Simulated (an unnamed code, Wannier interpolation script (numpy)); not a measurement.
# InSb: Hall response under strain

How sensitive is the Hall response of InSb to the lattice?

Main program and level: unnamed code; LDA, plane waves, spinors with spin–orbit coupling; Wannier interpolation.

Most raw output is cut from this account.

## Step 1: Starting point

It takes space group I-4m2 (No. 119, tetragonal). Conventional cell: a = 5.889 Å, b = 5.889 Å, c = 3.273 Å, α = 90.00°, β = 90.00°, γ = 90.00°. In has 4 Sb at 3.06 Å and 2 In at 3.27 Å nearest. Nearest to Sb lie 4 In at 3.06 Å and 2 Sb at 3.27 Å. Farther neighbours are not listed.

The cell is taken from the Materials Project. The cell comes from a database of computed structures and need not be a phase that has been made.

## Step 2: The state with spin–orbit coupling, the unnamed code

A spin Hall current needs spin–orbit coupling here, so the states are spinors from the start. The run fixes the density and the energy scale for the windows of the Wannier step. A path through the zone is solved too, as a test for the model.

Input file input.yaml:

```yaml
crystal:
  lattice:
    - [-2.94474, 2.94474, 1.636377]
    - [2.94474, -2.94474, 1.636377]
    - [2.94474, 2.94474, -1.636377]
  atoms:
    - { symbol: In, position: [0.25, 0.75, 0.5] }
    - { symbol: Sb, position: [0.0, 0.0, 0.0] }
kpoints:
  mp_grid: { grid: [7, 7, 7] }
  band_path:
    path:
      - [0.0, 0.0, 0.0]
      - [-0.5, 0.5, 0.0]
      - [-0.5, 0.5, 0.5]
      - [0.0, 0.0, 0.0]
      - [-0.3271992055, -0.3271992055, 0.3271992055]
      - [-0.6728007945, 0.3271992055, 0.6728007945]
    npoints: 15
scf:
  occupations: { method: fermi_dirac, width: 0.05 }
  n_extra_bands: 10
  max_iter: 120
hamiltonian:
  xc: lda
magnetization:
  noncollinear: true
  spin_orbit: true
output:
  write_bands: true
  eigenvalues: true
checkpoint:
  write: ck
```

Command:

```
$ dft run input.yaml --threads 4 --pin off --max-ram 9216MiB --backend cpu --events-out ev --progress --plain --runs-dir out
```

Run time: 5.7 s. Hardware: 4 threads of Intel Xeon Platinum 8559C (Emerald Rapids), shared host; peak memory 0.66 GiB; 21 s of CPU time.

Numbers from this step:

```yaml
fermi_energy: 9.368 eV
```

The run, held to time reversal, converged; its Fermi energy lies at 9.37 eV on this program's zero.

## Step 3: The Wannier set

The dense sums are done on a tight-binding model made from this coarse mesh. The frozen window covers the Fermi energy, where the model has to be best; the outer window reaches high to give the trial orbitals states to project on.

Trial orbitals: In 5s, In 5p, Sb 5s and Sb 5p (16 spinor functions). The windows are counted from the Fermi energy of the run before: outer to 14.1 eV above it, frozen to 3.0 eV.

input.yaml, the sections that differ from step 2:

```yaml
kpoints:
  mp_grid: { grid: [7, 7, 7] }
checkpoint:
  read: ck
output:
  wannier:
    kmesh: [5, 5, 5]
    projections:
      - { species: In, l: s, shell: 5 }
      - { species: In, l: p, shell: 5 }
      - { species: Sb, l: s, shell: 5 }
      - { species: Sb, l: p, shell: 5 }
    seedname: w
    disentanglement: { window: [-1.95, 23.46], frozen_window: [-1.95, 12.37] }
# crystal, scf, hamiltonian, magnetization: as in step 2
```

Run time: 12 s. Hardware: 4 threads; peak memory 0.9 GiB.

The run warns that some states missed the solver's threshold; the test on the path below shows whether that reached the model.

The run wrote the overlaps, projections and energies for the next step.

## Step 4: Interpolation on dense meshes

Now the model is summed over the zone. Several meshes show the convergence; the finer ones use the symmetry of the state to skip equivalent points.

A script picks the subspace from the projections, lowers the spread by a short descent, and takes spin and orbital operators from the orthonormalised projections. Pairs of states closer than 0.02 eV are damped in the spin and orbital sums (the key broadening serves the optics alone). Meshes are rounded to multiples of the Wannier mesh, and the results are averaged over the point group, which imposes its zeros and equalities. The tops of the windows are set anew from the energies on the Wannier mesh. 

Input file berry.in:

```
seed = w
model = projections
fermi_energy = 9.36778
temperature = 300
threads = 4
electrons = 8
meshes = 30 30 30  65 65 65  95 95 95
reduce_mesh = true
outer_window = -1.95 21.87
frozen_window = -1.95 12.37
subspace_iterations = 15
spread_steps = 150
start = atomic
broadening = 0.1
plane = -0.0 -0.5 -0.5  0 1 0  0 0 1
plane_points = 61
node_window = 0.2
node_mesh = 14
bands_file = bands.tsv
path = 0 0 0  -0.5 0.5 0  -0.5 0.5 0.5  0 0 0  -0.32719921 -0.32719921 0.32719921  -0.67280079 0.32719921 0.67280079
check_window = 1.5
```

Command:

```
$ python berry.py berry.in
```

Elapsed: 18 s, on 4 threads; peak memory 0.37 GiB.

Counting electrons on the dense mesh moves the Fermi energy by +57 meV from the typed one; the mesh and smearing of the self-consistent run and the miss of the model all enter. All sums of the script use the moved value.

The model follows the run's bands within 1.5 eV of the Fermi energy to 32 meV r.m.s. and 111 meV at worst, inside the 50 and 400 meV that were set as limits.

On the meshes from coarse to fine the spin Hall component z:xy at 300 K reads 633, 664 and 680 (hbar/e) S/cm. The last step changes it by about 2 %, so at the Fermi energy the sum has settled for this model.

T = 300 K, mesh [95, 95, 95]. The spin Hall conductivity by shift of the Fermi energy, zero at the neutral filling; values in (hbar/e) S/cm:

| shift of the Fermi energy (eV) | z:xy | x:yz | y:zx |
| --- | --- | --- | --- |
| -1.50 | 847 | 34.5 | 184 |
| -1.35 | 891 | 154 | 319 |
| -1.20 | 1038 | 217 | 447 |
| -1.05 | 1015 | 205 | 436 |
| -0.95 | 980 | 189 | 395 |
| -0.80 | 882 | 179 | 419 |
| -0.65 | 885 | 178 | 412 |
| -0.50 | 819 | 200 | 428 |
| -0.35 | 759 | 245 | 502 |
| -0.20 | 702 | 236 | 530 |
| -0.05 | 682 | 214 | 521 |
| 0.00 | 680 | 204 | 522 |
| 0.05 | 674 | 202 | 523 |
| 0.20 | 657 | 199 | 523 |
| 0.35 | 613 | 257 | 565 |
| 0.50 | 498 | 300 | 586 |
| 0.65 | 308 | 302 | 607 |
| 0.80 | 195 | 300 | 585 |
| 0.95 | 172 | 315 | 556 |
| 1.05 | 180 | 328 | 552 |
| 1.20 | 198 | 347 | 547 |
| 1.35 | 334 | 308 | 436 |
| 1.50 | 427 | 179 | 236 |

## Step 5: The state with spin–orbit coupling, the unnamed code

The cell is changed (volume strain -0.030, counted from the unstrained cell), and the chain is run anew.

The cell differs from the one that the last finished run ended in (a 4.474 → 4.429 Å, b 4.474 → 4.429 Å, c 4.474 → 4.429 Å).

input.yaml, the sections that differ from step 3:

```yaml
crystal:
  lattice:
    - [-2.91499312, 2.91499312, 1.61984681]
    - [2.91499312, -2.91499312, 1.61984681]
    - [2.91499312, 2.91499312, -1.61984681]
  atoms:
    - { symbol: In, position: [0.25, 0.75, 0.5] }
    - { symbol: Sb, position: [0.0, 0.0, 0.0] }
kpoints:
  mp_grid: { grid: [7, 7, 7] }
  band_path:
    path:
      - [0.0, 0.0, 0.0]
      - [-0.5, 0.5, 0.0]
      - [-0.5, 0.5, 0.5]
      - [0.0, 0.0, 0.0]
      - [-0.3271992054, -0.3271992054, 0.3271992054]
      - [-0.6728007946, 0.3271992054, 0.6728007946]
    npoints: 15
output:
  write_bands: true
  eigenvalues: true
checkpoint:
  write: ck
# scf, hamiltonian, magnetization: as in step 3
```

Command:

```
$ dft run input.yaml --threads 4 --pin off --max-ram 9216MiB --backend cpu --events-out ev --progress --plain --runs-dir out
```

It took 5.3 s on 4 threads; peak memory 0.69 GiB; 19 s of CPU time.

Numbers from this step:

```yaml
fermi_energy: 9.814 eV
```

The run, held to time reversal, converged; its Fermi energy lies at 9.81 eV on this program's zero.

## Step 6: The Wannier set

The Wannier step is made anew for this run.

Trial orbitals: In 5s, In 5p, Sb 5s and Sb 5p (16 spinor functions). The windows are counted from the Fermi energy of the run before: outer to 14.4 eV above it, frozen to 3.0 eV.

input.yaml, the sections that differ from step 5:

```yaml
kpoints:
  mp_grid: { grid: [7, 7, 7] }
checkpoint:
  read: ck
output:
  wannier:
    kmesh: [5, 5, 5]
    projections:
      - { species: In, l: s, shell: 5 }
      - { species: In, l: p, shell: 5 }
      - { species: Sb, l: s, shell: 5 }
      - { species: Sb, l: p, shell: 5 }
    seedname: w
    disentanglement: { window: [-1.71, 24.2], frozen_window: [-1.71, 12.81] }
# crystal, scf, hamiltonian, magnetization: as in step 5
```

Wall time 12 s (4 threads); peak memory 0.9 GiB.

The run warns that some states missed the solver's threshold; the test on the path below shows whether that reached the model.

The run wrote the overlaps, projections and energies for the next step.

## Step 7: Interpolation on dense meshes

The script again builds its own model from the overlaps and sums it.

Input file berry.in:

```
seed = w
model = projections
fermi_energy = 9.81361
temperature = 300
threads = 4
electrons = 8
meshes = 30 30 30  65 65 65  100 100 100
reduce_mesh = true
outer_window = -1.71 22.58
frozen_window = -1.71 12.81
subspace_iterations = 15
spread_steps = 150
start = atomic
broadening = 0.05
plane = -0.0 -0.5 -0.5  0 1 0  0 0 1
plane_points = 61
node_window = 0.2
node_mesh = 14
bands_file = bands.tsv
path = 0 0 0  -0.5 0.5 0  -0.5 0.5 0.5  0 0 0  -0.32719921 -0.32719921 0.32719921  -0.67280079 0.32719921 0.67280079
check_window = 1.5
```

Command:

```
$ python berry.py berry.in
```

It took 24 s on 4 threads; peak memory 0.37 GiB; 68 s of CPU time.

Counting electrons on the dense mesh moves the Fermi energy by +60 meV from the typed one; the mesh and smearing of the self-consistent run and the miss of the model all enter. All sums of the script use the moved value.

The model follows the run's bands within 1.5 eV of the Fermi energy to 37 meV r.m.s. and 162 meV at worst, inside the 50 and 400 meV that were set as limits.

On the meshes from coarse to fine the spin Hall component z:xy at 300 K reads 638, 677 and 686 (hbar/e) S/cm. The last step changes it by about 1 %, so at the Fermi energy the sum has settled for this model.

## Step 8: The state with spin–orbit coupling, the unnamed code

The cell is changed (axial strain +0.040, counted from the unstrained cell), and the chain is run anew.

The cell differs from the one that the last finished run ended in (α 97.7 → 98.5°, β 97.7 → 98.5°, γ 137.1 → 134.8°; other edges change by under 0.2 %).

input.yaml, the sections that differ from step 6:

```yaml
crystal:
  lattice:
    - [-2.88755514, 2.88755514, 1.70183208]
    - [2.88755514, -2.88755514, 1.70183208]
    - [2.88755514, 2.88755514, -1.70183208]
  atoms:
    - { symbol: In, position: [0.25, 0.75, 0.5] }
    - { symbol: Sb, position: [0.0, 0.0, 0.0] }
kpoints:
  mp_grid: { grid: [7, 7, 7] }
  band_path:
    path:
      - [0.0, 0.0, 0.0]
      - [-0.5, 0.5, 0.0]
      - [-0.5, 0.5, 0.5]
      - [0.0, 0.0, 0.0]
      - [-0.336838607, -0.336838607, 0.336838607]
      - [-0.663161393, 0.336838607, 0.663161393]
    npoints: 15
output:
  write_bands: true
  eigenvalues: true
checkpoint:
  write: ck
# scf, hamiltonian, magnetization: as in step 6
```

Command:

```
$ dft run input.yaml --threads 4 --pin off --max-ram 9216MiB --backend cpu --events-out ev --progress --plain --runs-dir out
```

It took 5.3 s on 4 threads; peak memory 0.69 GiB; 20 s of CPU time.

Read from the output:

```yaml
fermi_energy: 9.448 eV
```

The run, held to time reversal, converged; its Fermi energy lies at 9.45 eV on this program's zero.

## Step 9: Wannier functions

Trial orbitals: In 5s, In 5p, Sb 5s and Sb 5p (16 spinor functions). The windows are counted from the Fermi energy of the run before: outer to 14.6 eV above it, frozen to 3.0 eV.

input.yaml, the sections that differ from step 8:

```yaml
kpoints:
  mp_grid: { grid: [7, 7, 7] }
checkpoint:
  read: ck
output:
  wannier:
    kmesh: [5, 5, 5]
    projections:
      - { species: In, l: s, shell: 5 }
      - { species: In, l: p, shell: 5 }
      - { species: Sb, l: s, shell: 5 }
      - { species: Sb, l: p, shell: 5 }
    seedname: w
    disentanglement: { window: [-1.93, 24.02], frozen_window: [-1.93, 12.41] }
# crystal, scf, hamiltonian, magnetization: as in step 8
```

The job ended after 12 s (4 threads; peak memory 0.91 GiB; 37 s of CPU time).

The run warns that some states missed the solver's threshold; the test on the path below shows whether that reached the model.

The run wrote the overlaps, projections and energies for the next step.

## Step 10: Interpolation on dense meshes

Input file berry.in:

```
seed = w
model = projections
fermi_energy = 9.44767
temperature = 300
threads = 4
electrons = 8
meshes = 30 30 30  65 65 65  95 95 95
reduce_mesh = true
outer_window = -1.93 21.46
frozen_window = -1.93 12.45
subspace_iterations = 15
spread_steps = 150
start = atomic
broadening = 0.1
plane = -0.5 -0.5 -0.0  1 0 0  0 1 0
plane_points = 61
node_window = 0.2
node_mesh = 14
bands_file = bands.tsv
path = 0 0 0  -0.5 0.5 0  -0.5 0.5 0.5  0 0 0  -0.33683861 -0.33683861 0.33683861  -0.66316139 0.33683861 0.66316139
check_window = 1.5
```

Command:

```
$ python berry.py berry.in
```

The job ended after 19 s (4 threads; peak memory 0.37 GiB).

The model follows the run's bands within 1.5 eV of the Fermi energy to 22 meV r.m.s. and 95 meV at worst, inside the 50 and 400 meV that were set as limits.

On the meshes from coarse to fine the spin Hall component z:xy at 300 K reads 748, 714 and 720 (hbar/e) S/cm. The last step changes it by under 1 %, so at the Fermi energy the sum has settled for this model.

## Step 11: Side by side

| run | spin Hall conductivity ((hbar/e) S/cm) | miss along the path near the Fermi energy, r.m.s. (eV) | core-minutes |
| --- | --- | --- | --- |
| unstrained | 680 | 0.0317 | 2.4 |
| volume strain -0.030 | 686 | 0.0366 | 2.8 |
| axial strain +0.040 | 720 | 0.0222 | 2.4 |

The runs together, line z:xy. Table of spin Hall conductivity, z:xy by shift of the Fermi energy, zero at the neutral filling; values in (hbar/e) S/cm:

| shift of the Fermi energy (eV) | unstrained | volume strain -0.030 | axial strain +0.040 |
| --- | --- | --- | --- |
| -1.50 | 847 | 833 | 969 |
| -1.40 | 874 | 878 | 1016 |
| -1.35 | 891 | 889 | 1026 |
| -1.25 | 994 | 975 | 1123 |
| -1.20 | 1038 | 995 | 1109 |
| -1.10 | 1050 | 978 | 1061 |
| -1.00 | 994 | 983 | 1002 |
| -0.95 | 980 | 973 | 983 |
| -0.85 | 915 | 900 | 912 |
| -0.75 | 871 | 852 | 835 |
| -0.70 | 887 | 861 | 808 |
| -0.60 | 860 | 868 | 787 |
| -0.55 | 839 | 857 | 786 |
| -0.45 | 805 | 835 | 818 |
| -0.35 | 759 | 790 | 826 |
| -0.30 | 735 | 763 | 820 |
| -0.20 | 702 | 720 | 791 |
| -0.10 | 693 | 701 | 742 |
| -0.05 | 682 | 695 | 730 |
| 0.00 | 680 | 686 | 720 |
| 0.05 | 674 | 670 | 724 |
| 0.10 | 675 | 668 | 713 |
| 0.20 | 657 | 638 | 707 |
| 0.30 | 647 | 581 | 696 |
| 0.35 | 613 | 522 | 695 |
| 0.45 | 552 | 385 | 695 |
| 0.55 | 432 | 243 | 643 |
| 0.60 | 368 | 169 | 618 |
| 0.70 | 264 | 101 | 490 |
| 0.75 | 225 | 88.9 | 442 |
| 0.85 | 181 | 87.2 | 328 |
| 0.95 | 172 | 121 | 279 |
| 1.00 | 173 | 140 | 258 |
| 1.10 | 178 | 165 | 267 |
| 1.20 | 198 | 186 | 288 |
| 1.25 | 230 | 214 | 312 |
| 1.35 | 334 | 306 | 311 |
| 1.40 | 380 | 367 | 325 |
| 1.50 | 427 | 473 | 383 |

The three components z:xy, x:yz and y:zx, in (ħ/e) S/cm:

| run | z:xy | x:yz | y:zx |
| --- | --- | --- | --- |
| unstrained | 680 | 204 | 522 |
| volume strain -0.030 | 686 | 203 | 540 |
| axial strain +0.040 | 720 | 165 | 494 |

## Step 12: What came out

| Item | Value |
| --- | --- |
| spin Hall conductivity z:xy, unstrained | 680 (hbar/e) S/cm |
| spin Hall conductivity z:xy, volume strain -0.030 | 686 (hbar/e) S/cm |
| spin Hall conductivity z:xy, axial strain +0.040 | 720 (hbar/e) S/cm |

**Reading.** The component that moves most, y:zx, spans 494 to 540 (ħ/e) S/cm over the 3 runs whose values stand, and z:xy spans 680 to 720. Atoms moved with the cell and were not relaxed. Axial strain changes the main axis by the stated share at fixed volume. Only the intrinsic part is computed; wherever there are carriers, scattering adds side-jump and skew parts of either sign. The cell comes from a database of computed structures and need not be a phase that has been made.

[Logs and program files are shortened in this print: banners, set-up blocks, solver, clock and traceback lines can be left out without a mark of their own.]

[Logs are printed without paths, hosts, clocks, repeated set-up lines and the standing remarks that a program may print on its own settings, such as how far it seeks lower states.]

[Hosts, paths, dates, database ids (printed as entryN), source tags and the programs' standing remarks are cut or masked in the printed files.]

[Where a cell is said to come from a database of computed structures, the database is the Materials Project.]

[Lattice constants of own cells that a recipe calls measured were typed without a cited source.]
